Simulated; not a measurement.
```
! title: Polarisability and absorbance of two-dimensional WS2 (model structure)
! method: DFT, PBE, plane-wave PAW, default files, scalar-relativistic, independent-particle optical response without local fields (and 2 further levels or steps)
! program: unnamed code
! settings of one run: response mesh 27×27×1, line width 0.2 eV, carrier damping 0.1 eV, cutoff 420 eV, Fermi-Dirac occupations, smearing width 0.05 eV, geometry relaxed
! cost: 3 runs, 19 s in all on 4 threads of Intel Xeon Platinum 8488C (Sapphire Rapids), shared host (the runs of this entry)
! notes: Values taken over the cell’s volume include its vacuum. The program’s warnings: optics band completion and optics on partly filled bands. The Fermi-Dirac width of 0.05 eV acts as an electron temperature of 580 K in the carriers’ term. The carriers’ damping of 0.1 eV is typed, not computed; it shapes the response at the lowest energies. The run has no spin polarisation; magnetic order or correlation, untested here, could change the spectrum. Spin-orbit coupling is left out although heavy atoms are present.
! gap on the path: 0 eV
! strongest absorbance peak: 5.16 eV
! peak absorbance: 19.2 %
CELL_PARAMETERS angstrom
3.21242 0.00000 0.00000
1.60621 2.78204 0.00000
0.00000 0.00000 18.15000
ATOMIC_POSITIONS crystal
W 0.33333 0.33333 0.50000
S 0.00000 0.00000 0.41318
S 0.66667 0.66667 0.58682
```

[Logs are printed without paths, hosts, clocks, repeated set-up lines and the standing remarks that a program may print on its own settings, such as how far it seeks lower states.]

[Hosts, paths, dates, database ids (printed as entryN), source tags and the programs' standing remarks are cut or masked in the printed files.]
